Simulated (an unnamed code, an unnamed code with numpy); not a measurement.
# GaSb under biaxial strain, [111] free, part 3 of 3

How do the gap, the valleys and the masses of GaSb change in a film strained to its substrate, grown along [111]? The cell was relaxed beforehand at this level; its volume lies 0.7 % over that of the starting entry.

unnamed code; DFT r2SCAN, spin-orbit coupling, plane waves, PAW; PAW set soft_1.

So far, gap on the ground-state mesh (eV): step 2 (tighter thresholds) 0.202; step 8 (band edges, strain +0.5 %) 0.128; step 10 (band edges, strain -1 %) 0.273; step 12 (band edges, strain +1 %) 0.0852; step 14 (band edges, strain -1.5 %) 0.302.

The database entry behind the starting cell differs from later determinations by our own check (about 0.4 % long), so it need not match the best structure at ambient conditions.

## Step 16: Band edges, strain +1.5 %

Input file input.yaml:

```yaml
crystal:
  lattice:
    - [-0.0436984403, 3.0687945208, 3.0687945208]
    - [3.0687945208, -0.0436984403, 3.0687945208]
    - [3.0687945208, 3.0687945208, -0.0436984403]
  atoms:
    - { symbol: Ga, position: [0.0009657292, 0.0009657292, 0.0009657292] }
    - { symbol: Sb, position: [0.7490342708, 0.7490342708, 0.7490342708] }
kpoints:
  mp_grid: { grid: [8, 8, 8] }
hamiltonian:
  xc: r2scan
  pseudopotentials: { kind: paw_fr, paw: { folder: soft_1 } }
scf:
  occupations: { method: gaussian, width: 0.01 }
  n_extra_bands: 16
output:
  eigenvalues: true
  eigenstates:
    kpoints:
      - [0.0, 0.0, 0.0]
      - [-5.5639e-05, 0.003907311, 0.003907311]
      - [0.003907311, -5.5639e-05, 0.003907311]
      - [0.003907311, 0.003907311, -5.5639e-05]
      - [0.002723543, 0.002723543, 0.005525772]
      - [-0.002802228, 0.002802228, 0.0]
      - [0.002723543, 0.005525772, 0.002723543]
      - [-0.002802228, 0.0, 0.002802228]
      [... 204 more points cut here ...]
magnetization:
  noncollinear: true
  spin_orbit: true
checkpoint:
  read: start.run
  write: ck
  compress: false
  write_wavefunctions: false
  write_every: 100000
```

Command:

```bash
$ dft run input.yaml --threads 4 --pin off --max-ram 9216MiB --backend cpu --events-out ev --progress --plain --runs-dir out
```

Numbers of over 12 decimals in the logs are rounded to 6 here.

What it wrote:

```text
[...]
Crystal: 2 atoms, lattice volume = 59.035 Å³
Basis set: ecut = 500 eV, 1465 PW (Γ), exchange–correlation on 128×128×128 points (64 copies of the dense FFT grid, shifted against one another)
Bands: 44, of which v1, the nominal top of the filled ones, is band 28 counted from 1 (27 counted from 0)
Symmetry: 6 space group operations + 6 with time reversal
[...]
k-point 0: bands = [... 24 lower, 7.4014, 7.4014, 7.4297, 7.4297, 7.5499, 7.5499, 10.0801, 10.0801, ... 12 higher]
  k-point 1: bands = [... 24 lower, 6.7562, 6.7835, 7.2176, 7.2224, 8.4779, 8.4926, 10.4897, 10.4940, ... 12 higher]
  k-point 2: bands = [... 24 lower, 6.3287, 6.3413, 6.7595, 6.7614, 8.3102, 8.3227, 11.0303, 11.0397, ... 12 higher]
  k-point 64: bands = [... 24 lower, 5.7694, 5.7694, 6.1627, 6.1627, 7.6725, 7.6725, 11.1295, 11.1295, ... 12 higher]
[key lines of the parts left out:]
SCF converged after 3 iterations
Magnetization: |M| = 0.0000 μB,  M = (+0.0000, +0.0000, +0.0000) μB
Free energy (F): -10276.645237 eV
Fermi energy:    7.489814 eV
```

Wall time 80 s (4 threads of Intel Xeon at 2.50GHz (Skylake/Cascade Lake), shared host); peak memory 1.1 GiB; 5.2 min of CPU time.

Principal masses from central differences at 0.008 and 0.03 1/Å; none where several bands meet, where no mass tensor could be fitted or where the gap at the point is too small for a parabola. Band extrema:

| band | point | k1 | k2 | k3 | valleys in the zone | degeneracy | E - E_VBM (eV) | direct gap there (eV) | m1 (m_e) | m2 (m_e) | m3 (m_e) | DOS mass of one valley (m_e) | conductivity mass (m_e) | non-parabolicity (1/eV) |
| --- | --- | --- | --- | --- | --- | --- | --- | --- | --- | --- | --- | --- | --- | --- |
| conduction | Γ | 0 | 0 | 0 | 1 | 2 | 0.1202 | 0.1202 | 0.0114 | 0.0345 | 0.0345 | 0.0238 | 0.0206 | 1.5 |
| conduction | L | 0 | 0.5 | 0 | 3 | 2 | 0.5017 | 1.634 | 0.0854 | 0.0885 | 1.7 | 0.234 | 0.127 | 0.54 |
| conduction | L | 0.5 | 0.5 | 0.5 | 1 | 2 | 0.2427 | 1.51 | 0.0838 | 0.0838 | 1.6 | 0.224 | 0.122 | 0.58 |
| valence | Γ | 0 | 0 | 0 | 1 | 2 | 0 | 0.1202 | - | - | - | - | - | - |

Points beside the listed ones lie closer across the gap, so the edges have left them; at the listed points the splitting is 0.120 eV, -81 meV against the first member of the series. An edge has no usable curvature at the listed point, so the true extremum may lie a little off it.

## Step 17: Cell, strain -2 %

The cell differs from the one that the last finished run ended in (α 60.9 → 58.7°, β 60.9 → 58.7°, γ 60.9 → 58.7°; other edges change by under 0.2 %).

input.yaml, the sections that differ from step 16:

```yaml
crystal:
  lattice:
    - [0.0594753766, 3.0646409943, 3.0646409943]
    - [3.0646409943, 0.0594753766, 3.0646409943]
    - [3.0646409943, 3.0646409943, 0.0594753766]
  atoms:
    - { symbol: Ga, position: [0.0, 0.0, 0.0] }
    - { symbol: Sb, position: [0.75, 0.75, 0.75] }
scf:
  occupations: { method: gaussian, width: 0.02 }
output:
  forces: true
  stress: true
  eigenvalues: true
relax:
  adjacent_minimum: "off"
  f_tol: 0.001
  max_steps: 60
# kpoints, hamiltonian, magnetization: as in step 16
# checkpoint: removed
```

What it wrote:

```text
[...]
Crystal: 2 atoms, lattice volume = 55.891 Å³
Basis set: ecut = 500 eV, 1423 PW (Γ), exchange–correlation on 128×128×128 points (64 copies of the dense FFT grid, shifted against one another)
Bands: 36, of which v1, the nominal top of the filled ones, is band 28 counted from 1 (27 counted from 0)
[...]
k-point 64: bands = [... 24 lower, 6.6314, 6.6314, 7.0426, 7.0426, 9.0116, 9.0116, 12.0496, 12.0496, ... 4 higher]
--- Relaxed structure (5 steps of the walk, 5 accepted, 0 SCFs on fresh bases) ---
  F+E_penalty+E_count = -10276.63583572 eV   max|allowed force component| = 2.831e-4 eV/Å
  atoms:
    - { symbol: Ga, position: [-0.00137009, -0.00137009, -0.00137009] }
    - { symbol: Sb, position: [0.751370, 0.751370, 0.751370] }
[key lines of the parts left out:]
SCF converged after 2 iterations
Magnetization: |M| = 0.0000 μB,  M = (+0.0000, +0.0000, +0.0000) μB
Free energy (F): -10276.635836 eV
Fermi energy:    8.428385 eV
P = ⅓ Tr σ = 1.8035 GPa (18.035 kbar)
```

Elapsed: 2.4 min, on 4 threads; peak memory 0.93 GiB.

With a free strain of +0.91 %, built into this cell, the stress on the free axis is gone.

## Step 18: Band edges, strain -2 %

Input file input.yaml:

```yaml
crystal:
  lattice:
    - [0.0594753766, 3.0646409943, 3.0646409943]
    - [3.0646409943, 0.0594753766, 3.0646409943]
    - [3.0646409943, 3.0646409943, 0.0594753766]
  atoms:
    - { symbol: Ga, position: [-0.0013700902, -0.0013700902, -0.0013700902] }
    - { symbol: Sb, position: [0.7513700902, 0.7513700902, 0.7513700902] }
kpoints:
  mp_grid: { grid: [8, 8, 8] }
hamiltonian:
  xc: r2scan
  pseudopotentials: { kind: paw_fr, paw: { folder: soft_1 } }
scf:
  occupations: { method: gaussian, width: 0.01 }
  n_extra_bands: 16
output:
  eigenvalues: true
  eigenstates:
    kpoints:
      - [0.0, 0.0, 0.0]
      - [7.5726e-05, 0.003902022, 0.003902022]
      - [0.003902022, 7.5726e-05, 0.003902022]
      - [0.003902022, 0.003902022, 7.5726e-05]
      - [0.002812693, 0.002812693, 0.005518293]
      - [-0.0027056, 0.0027056, 0.0]
      - [0.002812693, 0.005518293, 0.002812693]
      - [-0.0027056, 0.0, 0.0027056]
      [... 204 more points cut here ...]
magnetization:
  noncollinear: true
  spin_orbit: true
checkpoint:
  read: start.run
  write: ck
  compress: false
  write_wavefunctions: false
  write_every: 100000
```

What it wrote:

```text
[...]
Crystal: 2 atoms, lattice volume = 55.891 Å³
Basis set: ecut = 500 eV, 1423 PW (Γ), exchange–correlation on 128×128×128 points (64 copies of the dense FFT grid, shifted against one another)
Bands: 44, of which v1, the nominal top of the filled ones, is band 28 counted from 1 (27 counted from 0)
Symmetry: 6 space group operations + 6 with time reversal
[...]
k-point 0: bands = [... 24 lower, 8.1048, 8.1048, 8.2684, 8.2684, 8.5884, 8.5884, 10.7705, 10.7705, ... 12 higher]
  k-point 1: bands = [... 24 lower, 7.3792, 7.4321, 7.8748, 7.8821, 9.3157, 9.3295, 11.1637, 11.1770, ... 12 higher]
  k-point 2: bands = [... 24 lower, 6.9046, 6.9268, 7.3628, 7.3660, 9.0392, 9.0546, 11.7290, 11.7482, ... 12 higher]
  k-point 64: bands = [... 24 lower, 6.6314, 6.6314, 7.0426, 7.0426, 9.0116, 9.0116, 12.0496, 12.0496, ... 12 higher]
[key lines of the parts left out:]
SCF converged after 3 iterations
Magnetization: |M| = 0.0000 μB,  M = (+0.0000, +0.0000, +0.0000) μB
Free energy (F): -10276.635836 eV
Fermi energy:    8.428385 eV
```

Elapsed: 96 s, on 4 threads; peak memory 1 GiB.

Principal masses from central differences at 0.008 and 0.03 1/Å; none where several bands meet, where no mass tensor could be fitted or where the gap at the point is too small for a parabola; none for the valence maximum, since another band lies close below it and the curvature changes within a few kT or between the two step lengths. Band extrema:

| band | point | k1 | k2 | k3 | valleys in the zone | degeneracy | E - E_VBM (eV) | direct gap there (eV) | m1 (m_e) | m2 (m_e) | m3 (m_e) | DOS mass of one valley (m_e) | conductivity mass (m_e) | non-parabolicity (1/eV) |
| --- | --- | --- | --- | --- | --- | --- | --- | --- | --- | --- | --- | --- | --- | --- |
| conduction | Γ | 0 | 0 | 0 | 1 | 2 | 0.32 | 0.32 | 0.0275 | 0.0275 | 0.0282 | 0.0277 | 0.0277 | 2.4 |
| conduction | L | 0 | 0.5 | 0 | 3 | 2 | 0.3472 | 1.759 | 0.0862 | 0.0907 | 1.67 | 0.236 | 0.129 | 0.51 |
| conduction | L | 0.5 | 0.5 | 0.5 | 1 | 2 | 0.7432 | 1.969 | 0.0927 | 0.0927 | 1.77 | 0.248 | 0.136 | 0.48 |
| valence | Γ | 0 | 0 | 0 | 1 | 2 | 0 | 0.32 | - | - | - | - | - | - |

The gap is 0.320 eV, +118 meV against the first member of the series.

## Step 19: Cell, strain +2 %

The cell differs from the one that the last finished run ended in (α 58.7 → 61.2°, β 58.7 → 61.2°, γ 58.7 → 61.2°; other edges change by under 0.2 %).

input.yaml, the sections that differ from step 18:

```yaml
crystal:
  lattice:
    - [-0.0580879297, 3.0697375091, 3.0697375091]
    - [3.0697375091, -0.0580879297, 3.0697375091]
    - [3.0697375091, 3.0697375091, -0.0580879297]
  atoms:
    - { symbol: Ga, position: [0.0, 0.0, 0.0] }
    - { symbol: Sb, position: [0.75, 0.75, 0.75] }
scf:
  occupations: { method: gaussian, width: 0.02 }
output:
  forces: true
  stress: true
  eigenvalues: true
relax:
  adjacent_minimum: "off"
  f_tol: 0.001
  max_steps: 60
# kpoints, hamiltonian, magnetization: as in step 18
# checkpoint: removed
```

What it wrote:

```text
[...]
Crystal: 2 atoms, lattice volume = 59.496 Å³
Basis set: ecut = 500 eV, 1465 PW (Γ), exchange–correlation on 128×128×128 points (64 copies of the dense FFT grid, shifted against one another)
Bands: 36, of which v1, the nominal top of the filled ones, is band 28 counted from 1 (27 counted from 0)
[...]
k-point 64: bands = [... 24 lower, 5.6554, 5.6554, 6.0465, 6.0465, 7.4954, 7.4954, 11.0052, 11.0052, ... 4 higher]
--- Relaxed structure (5 steps of the walk, 5 accepted, 0 SCFs on fresh bases) ---
  F+E_penalty+E_count = -10276.63820520 eV   max|allowed force component| = 1.620e-5 eV/Å
  atoms:
    - { symbol: Ga, position: [0.00127797, 0.00127797, 0.00127797] }
    - { symbol: Sb, position: [0.748722, 0.748722, 0.748722] }
[key lines of the parts left out:]
SCF converged after 2 iterations
Magnetization: |M| = 0.0000 μB,  M = (+0.0000, +0.0000, +0.0000) μB
Free energy (F): -10276.638205 eV
Fermi energy:    7.376504 eV
P = ⅓ Tr σ = -1.4606 GPa (-14.606 kbar)
```

Run time: 2.5 min. Hardware: 4 threads; peak memory 0.95 GiB.

With a free strain of -0.84 %, built into this cell, the stress on the free axis is gone.

## Step 20: Band edges, strain +2 %

Input file input.yaml:

```yaml
crystal:
  lattice:
    - [-0.0580879297, 3.0697375091, 3.0697375091]
    - [3.0697375091, -0.0580879297, 3.0697375091]
    - [3.0697375091, 3.0697375091, -0.0580879297]
  atoms:
    - { symbol: Ga, position: [0.0012779739, 0.0012779739, 0.0012779739] }
    - { symbol: Sb, position: [0.7487220261, 0.7487220261, 0.7487220261] }
kpoints:
  mp_grid: { grid: [8, 8, 8] }
hamiltonian:
  xc: r2scan
  pseudopotentials: { kind: paw_fr, paw: { folder: soft_1 } }
scf:
  occupations: { method: gaussian, width: 0.01 }
  n_extra_bands: 16
output:
  eigenvalues: true
  eigenstates:
    kpoints:
      - [0.0, 0.0, 0.0]
      - [-7.396e-05, 0.003908511, 0.003908511]
      - [0.003908511, -7.396e-05, 0.003908511]
      - [0.003908511, 0.003908511, -7.396e-05]
      - [0.002711437, 0.002711437, 0.00552747]
      - [-0.002816032, 0.002816032, 0.0]
      - [0.002711437, 0.00552747, 0.002711437]
      - [-0.002816032, 0.0, 0.002816032]
      [... 204 more points cut here ...]
magnetization:
  noncollinear: true
  spin_orbit: true
checkpoint:
  read: start.run
  write: ck
  compress: false
  write_wavefunctions: false
  write_every: 100000
```

What it wrote:

```text
[...]
Crystal: 2 atoms, lattice volume = 59.496 Å³
Basis set: ecut = 500 eV, 1465 PW (Γ), exchange–correlation on 128×128×128 points (64 copies of the dense FFT grid, shifted against one another)
Bands: 44, of which v1, the nominal top of the filled ones, is band 28 counted from 1 (27 counted from 0)
Symmetry: 6 space group operations + 6 with time reversal
[...]
k-point 0: bands = [... 24 lower, 7.2685, 7.2685, 7.2874, 7.2874, 7.4656, 7.4656, 9.9717, 9.9717, ... 12 higher]
  k-point 1: bands = [... 24 lower, 6.6569, 6.6914, 7.1305, 7.1392, 8.3488, 8.3693, 10.3773, 10.3814, ... 12 higher]
  k-point 2: bands = [... 24 lower, 6.2415, 6.2575, 6.6796, 6.6830, 8.2036, 8.2205, 10.9194, 10.9303, ... 12 higher]
  k-point 64: bands = [... 24 lower, 5.6554, 5.6554, 6.0465, 6.0465, 7.4954, 7.4954, 11.0052, 11.0052, ... 12 higher]
[key lines of the parts left out:]
SCF converged after 3 iterations
Magnetization: |M| = 0.0000 μB,  M = (+0.0000, +0.0000, +0.0000) μB
Free energy (F): -10276.638205 eV
Fermi energy:    7.376503 eV
```

Wall time 93 s (4 threads); peak memory 1.1 GiB; 5.9 min of CPU time.

Principal masses from central differences at 0.008 and 0.03 1/Å; none where several bands meet, where no mass tensor could be fitted or where the gap at the point is too small for a parabola. Band extrema:

| band | point | k1 | k2 | k3 | valleys in the zone | degeneracy | E - E_VBM (eV) | direct gap there (eV) | m1 (m_e) | m2 (m_e) | m3 (m_e) | DOS mass of one valley (m_e) | conductivity mass (m_e) | non-parabolicity (1/eV) |
| --- | --- | --- | --- | --- | --- | --- | --- | --- | --- | --- | --- | --- | --- | --- |
| conduction | Γ | 0 | 0 | 0 | 1 | 2 | 0.1783 | 0.1783 | 0.0186 | 0.0654 | 0.0654 | 0.043 | 0.0356 | - |
| conduction | L | 0 | 0.5 | 0 | 3 | 2 | 0.5466 | 1.61 | 0.0847 | 0.0888 | 1.72 | 0.235 | 0.127 | 0.51 |
| conduction | L | 0.5 | 0.5 | 0.5 | 1 | 2 | 0.2081 | 1.449 | 0.0825 | 0.0825 | 1.58 | 0.221 | 0.121 | 0.57 |
| valence | Γ | 0 | 0 | 0 | 1 | 2 | 0 | 0.1783 | - | - | - | - | - | - |

Points beside the listed ones lie closer across the gap, so the edges have left them; at the listed points the splitting is 0.178 eV, -23 meV against the first member of the series. An edge has no usable curvature at the listed point, so the true extremum may lie a little off it.

## Step 21: The series

This step: DFT r2SCAN, spin-orbit coupling, plane waves, PAW; PAW set soft_1 (unnamed code with numpy post-processing).

In-plane strain imposed, axis 111 free; members whose band edges left the searched points are left out, since their least gap was not located. Series, by row:

| imposed strain | strain of the first free axis | strain of the second free axis | pressure (GPa) | volume (Å³/atom) | gap (eV) | VBM | CBM | electron conductivity mass (m_e) | hole conductivity mass (m_e) | next valence level below the top (eV) | next conduction valley above the bottom (eV) |
| --- | --- | --- | --- | --- | --- | --- | --- | --- | --- | --- | --- |
| -0.02 | 0.00909 | - | 1.8 | 27.95 | 0.32 | Γ | Γ | 0.0277 | - | 0.1636 | 0.0272 |
| -0.015 | 0.00666 | - | 1.33 | 28.16 | 0.3016 | Γ | Γ | 0.0251 | - | 0.1225 | 0.0807 |
| -0.01 | 0.00444 | - | 0.87 | 28.39 | 0.2731 | Γ | Γ | 0.0221 | - | 0.0819 | 0.1393 |
| -0.005 | 0.00222 | - | 0.42 | 28.61 | 0.2395 | Γ | Γ | 0.0188 | - | 0.0401 | 0.2015 |
| 0 | 0 | - | 0 | 28.84 | 0.2017 | Γ | Γ | 0.0154 | 0.328 | - | 0.2652 |
| 0.005 | -0.00222 | - | -0.4 | 29.06 | 0.1282 | Γ | Γ | 0.0121 | - | 0.035 | 0.2371 |

## Step 22: Results

- strain -2 %: gap 0.320 eV, electron conductivity mass 0.0277 mₑ
- strain -1.5 %: gap 0.302 eV, electron conductivity mass 0.0251 mₑ
- strain -1 %: gap 0.273 eV, electron conductivity mass 0.0221 mₑ
- strain -0.5 %: gap 0.239 eV, electron conductivity mass 0.0188 mₑ
- strain +0 %: gap 0.202 eV, electron conductivity mass 0.0154 mₑ
- strain +0.5 %: gap 0.128 eV, electron conductivity mass 0.0121 mₑ

What this shows: Under compression the gap changes by +60 meV for each per cent of compression (line through 5 points, worst residual 7 meV). At small strain the free axis responds with -0.44 times the imposed strain. The strain splits the valence top: the next level lies 82 meV below it at -1 % and 35 meV below it at +0.5 %. The structure type is kept, and no dislocations or phase changes relieve the strain. Valleys keep the names that they have in the unstrained crystal. Masses in the series are curvatures where the edge is a single band and thermal averages where it is degenerate or crowded, so they are not all alike in kind. Semilocal functionals usually give gaps that are too small, and light masses that are too light along with them. The PAW files were made for PBE, whichever functional acts on the valence electrons.

[Launcher and loader lines and one remark on files are left out of these logs.]

[Logs are printed without paths, hosts, clocks, repeated set-up lines and the standing remarks that a program may print on its own settings, such as how far it seeks lower states.]

[Hosts, paths, dates, database ids (printed as entryN), source tags and the programs' standing remarks are cut or masked in the printed files.]
